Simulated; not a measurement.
# Angle-resolved view of the (211) face of bcc Na (12-atom slab), part 3 of 4

Wanted: the bands by layer, the work function or ionisation potential, and valence spectra of the (211) face of bcc Na (12-atom slab).

DFT, PBEsol, plane-wave PAW, default files, scalar-relativistic.

So far, work function, upper face (eV): step 3 (relaxation) 2.74.

**4. Layer-resolved bands, DOS and potential (continued)**

The broadened DOS, unweighted empty DOS by E, zero at the Fermi level; read off at these points:

| E (eV) | broadened DOS, unweighted empty DOS (states/eV/cell) |
| --- | --- |
| -0.93 | 4.7e-5 |
| -0.72 | 0.00212 |
| -0.53 | 0.0425 |
| -0.33 | 0.388 |
| -0.03 | 2.82 |
| 0.17 | 5.12 |
| 0.38 | 6.47 |
| 0.57 | 6.98 |
| 0.78 | 7.22 |
| 0.97 | 7.44 |
| 1.18 | 7.60 |
| 1.48 | 7.57 |
| 1.68 | 7.62 |
| 1.88 | 7.93 |
| 2.08 | 8.35 |
| 2.27 | 8.79 |
| 2.48 | 9.27 |
| 2.67 | 9.80 |
| 2.98 | 10.3 |
| 3.17 | 10.4 |
| 3.38 | 10.3 |
| 3.58 | 10.5 |

The spectra weight each projected shell by its atomic cross section (Dirac–Hartree–Slater) and angular factor, for unpolarised light with the analyser at 90° from the beam. Broadening, on top of any smearing of the DOS itself: a Gaussian of 0.3 eV and a Lorentzian of 0.1 eV plus 0.08 times the binding energy (full widths), Fermi edge at 20 K. Each atom is damped by exp[−depth/(λ cos θ)], θ = 0° from the normal, λ from the universal curve. Curves are cut 10 eV under the photon energy, above any shell that the free atom's threshold puts out of reach, or at the lower edge of the window: 11.2 eV at 21.2 eV, 27.1 eV at 40.8 eV, 27.1 eV at 1486.7 eV and 27.1 eV at 5414.7 eV. A star in tables and legends marks shells that hold the states left over by the projection (0.5 % of the filled ones), a stand-in for orbitals that the files don't project on. Dipole terms alone, which is rough above 3 keV; no background, satellites or final-state effects.

Share of each shell in the spectrum's area (%), by photon energy:

| shell | 21.2 eV | 40.8 eV | 1486.7 eV | 5414.7 eV |
| --- | --- | --- | --- | --- |
| Na 3s | 98.6 | 1.7 | 4.0 | 13.8 |
| Na 2p | 0.0 | 98.3 | 96.0 | 86.2 |

Cross sections used, in Mb an electron:

| shell | 21.2 eV | 40.8 eV | 1486.7 eV | 5414.7 eV |
| --- | --- | --- | --- | --- |
| Na 3s | 0.098 | 0.046 | 8.5e-5 | 2.8e-6 |
| Na 2p | - | 0.74 | 4.4e-4 | 4.1e-6 |

Regions along c: top from 22.9 to 29.1 Å, middle from 13.9 to 18.3 Å.

States with weight above 0.08 nearest the zero at (½,0) of the zone, within the window kept, -3.2 to 3.6 eV (levels that the program groups as degenerate share a row):

| E (eV) | weight, total | weight, top | weight, middle |
| --- | --- | --- | --- |
| -0.42 | 1.00 | 0.07 | 0.32 |
| -0.41 | 1.00 | 0.07 | 0.30 |
| -0.25 | 1.00 | 0.16 | 0.04 |
| -0.24 | 1.00 | 0.17 | 0.04 |
| 0.14 | 1.00 | 0.20 | 0.39 |
| 0.15 | 1.00 | 0.23 | 0.31 |
| 0.58 | 1.00 | 0.23 | 0.14 |
| 0.68 | 1.00 | 0.24 | 0.14 |
| 1.25 | 1.00 | 0.21 | 0.19 |
| 1.38 | 1.00 | 0.18 | 0.24 |

States with weight above 0.08 nearest the zero at Γ of the zone, within the window kept, -3.2 to 3.6 eV (levels that the program groups as degenerate share a row):

| E (eV) | weight, total | weight, top | weight, middle |
| --- | --- | --- | --- |
| -1.38 | 1.00 | 0.20 | 0.21 |
| -0.60 | 1.00 | 0.20 | 0.21 |
| 0.17 | 1.00 | 0.25 | 0.13 |
| 0.71 | 1.00 | 0.07 | 0.29 |
| 0.86 | 1.00 | 0.16 | 0.04 |
| 0.97 | 1.00 | 0.26 | 0.18 |
| 1.17 | 1.00 | 0.07 | 0.33 |
| 1.25 | 1.00 | 0.21 | 0.36 |
| 1.35 | 1.00 | 0.15 | 0.04 |
| 1.73 | 1.00 | 0.23 | 0.14 |

States with weight above 0.08 nearest the zero at (0,½) of the zone, within the window kept, -3.2 to 3.6 eV (levels that the program groups as degenerate share a row):

| E (eV) | weight, total | weight, top | weight, middle |
| --- | --- | --- | --- |
| 0.55 | 2.00 | 0.15 | 0.41 |
| 0.56 | 2.00 | 0.17 | 0.75 |
| 0.68 | 2.00 | 0.24 | 0.14 |
| 0.77 | 2.00 | 0.44 | 0.17 |
| 1.02 | 2.00 | 0.51 | 0.49 |
| 1.27 | 2.00 | 0.33 | 0.78 |
| 1.55 | 2.00 | 0.30 | 0.41 |
| 1.84 | 2.00 | 0.49 | 0.23 |
| 2.31 | 2.00 | 0.39 | 0.44 |
| 2.43 | 2.00 | 0.38 | 0.49 |

States with weight above 0.08 nearest the zero at (½,½) of the zone, within the window kept, -3.2 to 3.6 eV (levels that the program groups as degenerate share a row):

| E (eV) | weight, total | weight, top | weight, middle |
| --- | --- | --- | --- |
| -2.12 | 2.00 | 0.17 | 0.57 |
| -1.94 | 2.00 | 0.31 | 0.15 |
| -1.53 | 2.00 | 0.42 | 0.67 |
| -1.02 | 2.00 | 0.44 | 0.30 |
| -0.35 | 2.00 | 0.39 | 0.45 |
| 0.43 | 2.00 | 0.43 | 0.38 |
| 1.12 | 2.00 | 0.53 | 0.24 |
| 2.08 | 2.00 | 0.48 | 0.42 |
| 2.85 | 2.00 | 0.50 | 0.18 |

The largest force component on a free atom is 0.007 eV/Å, so the atoms are at rest for these settings too. At the Fermi level the DOS is 5.64 states/eV a cell.

**5. Before relaxation**

The unrelaxed cell shows how much of the result comes from relaxation.

Input file input.yaml:

```yaml
crystal:
  lattice:
    - [7.1008936762, 0.0, 0.0]
    - [-9.0375010424, 3.1624665862, 0.0]
    - [0.0, 0.0, 32.2293109774]
  atoms:
    - { symbol: Na, position: [0.083333333, 0.083333333, 0.798320231] }
    - { symbol: Na, position: [0.75, 0.25, 0.744080189] }
    - { symbol: Na, position: [0.416666667, 0.416666667, 0.689840147] }
    - { symbol: Na, position: [0.083333333, 0.583333333, 0.635600105] }
    - { symbol: Na, position: [0.75, 0.75, 0.581360063] }
    - { symbol: Na, position: [0.416666667, 0.916666667, 0.527120021] }
    - { symbol: Na, position: [0.083333333, 0.083333333, 0.472879979] }
    - { symbol: Na, position: [0.75, 0.25, 0.418639937] }
    - { symbol: Na, position: [0.416666667, 0.416666667, 0.364399895] }
    - { symbol: Na, position: [0.083333333, 0.583333333, 0.310159853] }
    - { symbol: Na, position: [0.75, 0.75, 0.255919811] }
    - { symbol: Na, position: [0.416666667, 0.916666667, 0.201679769] }
kpoints:
  mp_grid: { grid: [16, 16, 1] }
scf:
  occupations: { method: fermi_dirac, width: 0.05 }
  n_extra_bands: 26
hamiltonian:
  xc: pbesol
  pseudopotentials: { kind: paw }
output:
  forces: true
  write_potential: true
  volumetric_format: []
  efg: { contact_densities: true }
  dos:
    projected: true
    de: 0.05
    e_range: [-30, 12]
    method: { smearing: { sigma: 0.15, scheme: gaussian } }
  eigenstates:
    kpoints:
      - [0.5, 0.0, 0.0]
      - [0.45, 0.0, 0.0]
      - [0.4, 0.0, 0.0]
      - [0.35, 0.0, 0.0]
      - [0.3, 0.0, 0.0]
      - [0.25, 0.0, 0.0]
      # [... 28 more points ...]
      - [0.25, -0.25, 0.0]
      - [0.375, -0.375, 0.0]
    e_range: [-8.0, 4.0]
    unfold:
      supercell_matrix: [[1, 0, 0], [0, 1, 0], [0, 0, 1]]
      layers:
        axis: 3
        edges: [0.077569, 0.28304, 0.418639, 0.581361, 0.716959, 0.92243]
```

Run with:

```sh
$ dft run input.yaml --threads 4 --pin off --max-ram 12288MiB --backend cpu --events-out ev --progress --plain --runs-dir out
```

Numbers of over 12 decimals in the logs are rounded to 6 here.

Log:

```text
[...]
Crystal: 12 atoms, lattice volume = 723.752 Å³
Basis set: ecut = 420 eV, 14047 PW (Γ), FFT grids on a1+a2, −2a1−a2, a3, exchange–correlation on 50×90×432 points (8 copies of the dense FFT grid, shifted against one another)
Bands: 80, of which v1, the nominal top of the filled ones, is band 54 counted from 1 (53 counted from 0)
Symmetry: 4 space group operations
[...]
k-points: 81 of 256
[...]
SCF iter   1: F=—  HF=-17709.728526 eV  |F-HF|=—  |Δ(HF+E_count)|=         —  Δρ=2.07e-3  dr2=1.70e0  ethr=1.77e-3  ⟨swp⟩=9.2  Hψ=34952  notcnv=0  defer=771
[...]
SCF iter   6: F=-17709.661009 eV  HF=-17709.661009 eV  |F-HF|=7.22e-9  |Δ(HF+E_count)|=   3.12e-7  Δρ=1.46e-6  dr2=4.33e-8  ethr=9.26e-11  ⟨swp⟩=23.2  Hψ=57989  notcnv=0
SCF 1 converged in 6 iterations: F = -17709.661009 eV  dr2 = 4.33e-8
[...]
SCF converged after 6 iterations
Free energy (F): -17709.661009 eV
[...]
Internal energy: -17709.610569 eV  (E = F + TS)
E sigma→0 (E₀):  -17709.635789 eV
Entropy (-TS):   -0.050440 eV (-4.203 meV/atom)
Fermi energy:    0.087197 eV
[...]
--- Forces (eV/Å), atoms counted from 1 ---
  atom   1  Na    -0.01692751     0.02764250    -0.10582535
  atom   2  Na     0.01744594    -0.02848909    -0.00202135
  atom   3  Na    -0.00045156     0.00073739     0.01909069
  atom   4  Na     0.00001219    -0.00001991     0.00536713
  atom   5  Na    -0.00012176     0.00019883     0.00419060
  atom   6  Na     0.00006772    -0.00011058    -0.00019964
  atom   7  Na    -0.00006772     0.00011058     0.00019964
  atom   8  Na     0.00012176    -0.00019883    -0.00419060
  atom   9  Na    -0.00001219     0.00001991    -0.00536713
  atom  10  Na     0.00045156    -0.00073739    -0.01909069
  atom  11  Na    -0.01744594     0.02848909     0.00202135
  atom  12  Na     0.01692751    -0.02764250     0.10582535
  max |Σ_I F_I| component: 3.47e-18 eV/Å
[...]
atom   1  Na V_zz =    -0.275902   η = 0.9216   by run symmetry: allowed
            electrostatic potential = -969.170459 V   contact ρ = 5878.609055 e/Å³
  atom   2  Na V_zz =    +0.148231   η = 0.4493   by run symmetry: allowed
            electrostatic potential = -969.487638 V   contact ρ = 5878.266013 e/Å³
  atom   3  Na V_zz =    +0.025145   η = 0.7896   by run symmetry: allowed
            electrostatic potential = -969.584501 V   contact ρ = 5878.168285 e/Å³
  atom   4  Na V_zz =    +0.017909   η = 0.4805   by run symmetry: allowed
            electrostatic potential = -969.590149 V   contact ρ = 5878.201000 e/Å³
  atom   5  Na V_zz =    -0.019079   η = 0.6231   by run symmetry: allowed
            electrostatic potential = -969.592318 V   contact ρ = 5878.219503 e/Å³
  atom   6  Na V_zz =    -0.011186   η = 0.8464   by run symmetry: allowed
            electrostatic potential = -969.592942 V   contact ρ = 5878.228652 e/Å³
  atom   7  Na V_zz =    -0.011186   η = 0.8464   by run symmetry: allowed
            electrostatic potential = -969.592942 V   contact ρ = 5878.228652 e/Å³
  atom   8  Na V_zz =    -0.019079   η = 0.6231   by run symmetry: allowed
            electrostatic potential = -969.592318 V   contact ρ = 5878.219503 e/Å³
  atom   9  Na V_zz =    +0.017909   η = 0.4805   by run symmetry: allowed
            electrostatic potential = -969.590149 V   contact ρ = 5878.201000 e/Å³
  atom  10  Na V_zz =    +0.025145   η = 0.7896   by run symmetry: allowed
            electrostatic potential = -969.584501 V   contact ρ = 5878.168285 e/Å³
  atom  11  Na V_zz =    +0.148231   η = 0.4493   by run symmetry: allowed
            electrostatic potential = -969.487638 V   contact ρ = 5878.266013 e/Å³
  atom  12  Na V_zz =    -0.275902   η = 0.9216   by run symmetry: allowed
            electrostatic potential = -969.170459 V   contact ρ = 5878.609055 e/Å³
--- Band table (eV; the first three rows and the last of 81) ---
  k-point 0: bands = [... 50 lower, -2.4352, -1.9483, -1.3464, -0.6620, 0.0665, 0.8168, 0.8788, 1.0709, ... 22 higher]
  k-point 1: bands = [... 50 lower, -2.3754, -1.8890, -1.2878, -0.6045, 0.1223, 0.6100, 0.8135, 0.8714, ... 22 higher]
  k-point 2: bands = [... 50 lower, -2.1963, -1.7114, -1.1125, -0.4327, 0.2836, 0.3033, 0.5183, 0.8408, ... 22 higher]
  k-point 80: bands = [... 50 lower, -1.7511, -1.7511, -1.4066, -1.4066, -0.9231, -0.9231, -0.3161, -0.3161, ... 22 higher]
```

It took 88 s on 4 threads of Arm Neoverse V2, shared host; peak memory 3.5 GiB; 5.8 min of CPU time.

This step gave:

* free energy: -17709.6610 eV
* energy at zero smearing: -17709.6358 eV
* smearing term TS: 0.05044 eV
* Fermi energy: 0.08720 eV
* DOS at the Fermi level: 6.122 states/eV/cell
* work function, upper face: 2.663 eV
* work function, lower face: 2.663 eV

A(k,E), total over k along the path and E. Zero: Fermi level.

Ten even steps from '0' (0.0 eV⁻¹) to '9' (8.0 eV⁻¹), each cell a mean:
```
987733444476663368886685444435
465533644656743578778773554542
466433476536853238779933467633
456422256535853337778742255333
355433347434852343545543347321
455433346444883343356533445433
544433442455643332255444442433
632444422244323432234554422333
233555322122124422231365322343
013464221223035322300033221245
000123221231045223100003221236
000002322320023332000001322233
000000233200000110000000133320
000000011000000000000000011100
000000000000000000000000000000
000000000000000000000000000000
000000000000000000000000000000
000000000000000000000000000000
000000000000000000000000000000
000000000000000000000000000000
000000000000000000000000000000
000000000000000000000000000000
```
Columns: k along the path (Å⁻¹) from 0 to 5.15 (not evenly spaced); rows upwards: E (eV) from -7.7 to 3.7.

Peaks of A(k,E) at the labelled points: for each region the eleven nearest the zero at most, each over 6 % of that point's highest, and the highest may be left out; weight and spread sum the levels within three half widths or 0.3 eV, so near peaks share levels. Peaks of the spectral function, the first 40 of 129 rows:

| point | weight on | E (eV) | A (1/eV) | weight near the peak | rms spread of levels (eV) |
| --- | --- | --- | --- | --- | --- |
| (½,0) | total | -0.16 | 6.768 | 6 | 0.222 |
| (½,0) | total | 0.18 | 5.847 | 5 | 0.277 |
| (½,0) | total | 0.64 | 4.975 | 4 | 0.23 |
| (½,0) | total | 1.2 | 3.736 | 2 | 0.1 |
| (½,0) | total | 1.94 | 4.531 | 2 | 0.049 |
| (½,0) | total | 2.64 | 5.061 | 2 | 0.013 |
| (½,0) | total | 3.36 | 10.77 | 6 | 0.088 |
| (½,0) | top | -0.12 | 0.935 | 0.855 | 0.201 |
| (½,0) | top | 0.2 | 1.223 | 0.984 | 0.272 |
| (½,0) | top | 0.66 | 1.162 | 0.489 | 0.041 |
| (½,0) | top | 1.2 | 0.814 | 0.423 | 0.1 |
| (½,0) | top | 1.94 | 0.928 | 0.408 | 0.049 |
| (½,0) | top | 2.64 | 1.181 | 0.489 | 0.013 |
| (½,0) | top | 3.36 | 1.767 | 0.948 | 0.085 |
| (½,0) | middle | -0.34 | 2.076 | 1.002 | 0.07 |
| (½,0) | middle | 0.2 | 1.644 | 0.991 | 0.227 |
| (½,0) | middle | 0.64 | 1.028 | 1.022 | 0.22 |
| (½,0) | middle | 1.36 | 0.772 | 0.388 | 0.099 |
| (½,0) | middle | 1.92 | 1.085 | 0.489 | 0.049 |
| (½,0) | middle | 2.64 | 0.847 | 0.299 | 0.013 |
| (½,0) | middle | 3.34 | 2.917 | 1.398 | 0.059 |
| Γ | total | -2.9 | 3.322 | 3 | 0.233 |
| Γ | total | -2.52 | 2.877 | 2 | 0.176 |
| Γ | total | -2.04 | 2.638 | 1 | 0 |
| Γ | total | -1.44 | 2.531 | 1 | 0 |
| Γ | total | -0.74 | 2.512 | 1 | 0 |
| Γ | total | -0.02 | 2.648 | 1 | 0 |
| Γ | total | 0.78 | 5.669 | 3 | 0.108 |
| Γ | total | 1.4 | 7.788 | 7 | 0.262 |
| Γ | total | 1.76 | 6.243 | 4 | 0.163 |
| Γ | total | 2.28 | 7.366 | 4 | 0.129 |
| Γ | total | 3 | 5.229 | 3 | 0.206 |
| Γ | top | -2.86 | 0.469 | 0.435 | 0.211 |
| Γ | top | -2.52 | 0.615 | 0.386 | 0.172 |
| Γ | top | -2.04 | 0.613 | 0.241 | 0 |
| Γ | top | -1.44 | 0.536 | 0.213 | 0 |
| Γ | top | -0.74 | 0.522 | 0.208 | 0 |
| Γ | top | -0.02 | 0.623 | 0.248 | 0 |
| Γ | top | 0.76 | 0.918 | 0.477 | 0.115 |
| Γ | top | 0.98 | 0.788 | 0.995 | 0.287 |

The DOS has structure finer than the step of the table below, so its rows give means over 1 eV, whole bins alone (the curve runs from -27.3 to 4.12 eV). Peaks (eV: height): total -24.9: 205; Na 3s 0.1: 5.54; Na 2p -24.9: 205.

* holds the states left over by the projection beside any projected weight of its own. DOS against E, zero at the Fermi level; means over each step; values in states/eV/cell:

| E (eV) | total | Na 3s | Na 3p* | Na 2p |
| --- | --- | --- | --- | --- |
| -26 | 0.323 | 9.6e-5 | 0 | 0.322 |
| -25 | 71.6 | 0.0296 | 0 | 71.5 |
| -24 | 0.110 | 4.2e-5 | 0 | 0.110 |
| -23 | 0 | 0 | 0 | 0 |
| -22 | 0 | 0 | 0 | 0 |
| -21 | 0 | 0 | 0 | 0 |
| -20 | 0 | 0 | 0 | 0 |
| -19 | 0 | 0 | 0 | 0 |
| -18 | 0 | 0 | 0 | 0 |
| -17 | 0 | 0 | 0 | 0 |
| -16 | 0 | 0 | 0 | 0 |
| -15 | 0 | 0 | 0 | 0 |
| -14 | 0 | 0 | 0 | 0 |
| -13 | 0 | 0 | 0 | 0 |
| -12 | 0 | 0 | 0 | 0 |
| -11 | 0 | 0 | 0 | 0 |
| -10 | 0 | 0 | 0 | 0 |
| -9 | 0 | 0 | 0 | 0 |
| -8 | 0 | 0 | 0 | 0 |
| -7 | 0 | 0 | 0 | 0 |
| -6 | 0 | 0 | 0 | 0 |
| -5 | 0 | 0 | 0 | 0 |
| -4 | 0 | 7.2e-6 | 0 | 0 |
| -3 | 0.939 | 0.935 | 0.00363 | 0 |
| -2 | 3.28 | 3.24 | 0.0378 | 0 |
| -1 | 4.86 | 4.69 | 0.176 | 0 |
| 0 | 6.25 | 5.32 | 0.925 | 0 |
| 1 | 7.72 | 3.82 | 3.90 | 0 |
| 2 | 8.58 | 2.41 | 6.17 | 0 |
| 3 | 10.4 | 1.19 | 9.20 | 0 |

Simulated valence spectra by photon energy, shown to 13 eV, since a deeper line would dwarf them at some energies; the 100 % can be that line's tail at the edge; this run's widths, added to any smearing of the DOS itself: Gaussian 0.6 eV, Lorentzian 0.05 eV plus 0.03 an eV of depth. Table of intensity by binding energy, zero at the Fermi level; values in % of the maximum within 13 eV:

| binding energy (eV) | 21.2 eV | 150 eV | 400 eV | 1486.7 eV | 5414.7 eV |
| --- | --- | --- | --- | --- | --- |
| -1 | 0.902 | 10.5 | 5.47 | 2.21 | 1.28 |
| 0 | 55.3 | 59.8 | 57.0 | 55.1 | 54.6 |
| 1 | 91.6 | 92.5 | 92.8 | 93.0 | 93.1 |
| 2 | 61.7 | 65.9 | 65.2 | 64.6 | 64.4 |
| 3 | 17.6 | 28.2 | 23.5 | 20.3 | 19.4 |
| 4 | 0.804 | 15.5 | 7.86 | 2.85 | 1.42 |
| 5 | 0.305 | 16.6 | 8.10 | 2.54 | 0.949 |
| 6 | 0.170 | 18.3 | 8.82 | 2.64 | 0.878 |
| 7 | 0.110 | 20.3 | 9.75 | 2.86 | 0.896 |
| 8 | 0.0773 | 22.7 | 10.9 | 3.16 | 0.957 |
| 9 | 0.0574 | 25.6 | 12.3 | 3.54 | 1.05 |
| 10 | 0.0444 | 29.1 | 13.9 | 4.01 | 1.17 |
| 11 | 0.0354 | 33.4 | 16.0 | 4.59 | 1.33 |
| 12 | - | 38.8 | 18.6 | 5.32 | 1.53 |

The planar mean, electrostatic potential oscillates, so the rows of the table below give means over windows of 1.79 Å about each position, cut where the curve ends. Its maxima inside the range that stand out by 2 % of the span (Å: eV): 7.5: 0.485, 9.1: 0.579, 10.9: 0.614, 12.7: 0.565, 14.3: 0.601, 16.1: 0.584, 17.9: 0.601, 19.5: 0.565, 21.3: 0.614, 23.1: 0.579, 24.8: 0.485. Its minima: 6.6: -2.46, 8.2: -2.38, 10.0: -2.39, 11.8: -2.36, 13.4: -2.34, 15.2: -2.38, 17.0: -2.38, 18.8: -2.34, 20.4: -2.36, 22.2: -2.39, 24.0: -2.38, 25.7: -2.46.

From the Fermi level. Planar mean, electrostatic potential against z; means over each step:

z (Å), planar mean, electrostatic potential (eV) and a bar from the least value:
```
     0.90       2.66 ##############################
     2.69       2.65 ##############################
     4.47       2.37 ###########################
     6.27      -0.51 ##
     8.05      -0.75 
     9.84      -0.71 
    11.63      -0.70 
    13.43      -0.71 
    15.21      -0.71 
    17.00      -0.71 
    18.79      -0.71 
    20.59      -0.70 
    22.38      -0.71 
    24.16      -0.75 
    25.96      -0.52 ##
    27.75       2.37 ###########################
    29.54       2.65 ##############################
    31.32       2.66 ##############################
```

Spectra as before, but with a recipe of its own (widths, and in some runs the light), which changes peak heights and what is resolved: Gaussian 0.6 eV, Lorentzian 0.05 eV plus 0.03 times the binding energy, unpolarised light, analyser at 60°, emission 0° from the normal, Fermi edge at 300 K; some photon energies differ too.

Side by side:

| quantity | this run | base run | difference |
| --- | --- | --- | --- |
| work function, upper face (eV) | 2.6633 | 2.7308 | -0.0675 |
| work function, lower face (eV) | 2.6633 | 2.7308 | -0.0675 |
| DOS at the Fermi level (states/eV/cell) | 6.1218 | 5.6371 | 0.485 |

The two runs differ clearly in the work function, upper face: 2.66 eV against 2.73 eV.

(Part 3 of 4 ends here.)

[Logs are printed without paths, hosts, clocks, repeated set-up lines and the standing remarks that a program may print on its own settings, such as how far it seeks lower states.]

[Hosts, paths, dates, database ids (printed as entryN), source tags and the programs' standing remarks are cut or masked in the printed files.]

[Maps of the electrostatic potential energy from the program leave out the sawtooth potential of an applied field or a dipole correction, so their vacuum need not be flat; work functions include it.]
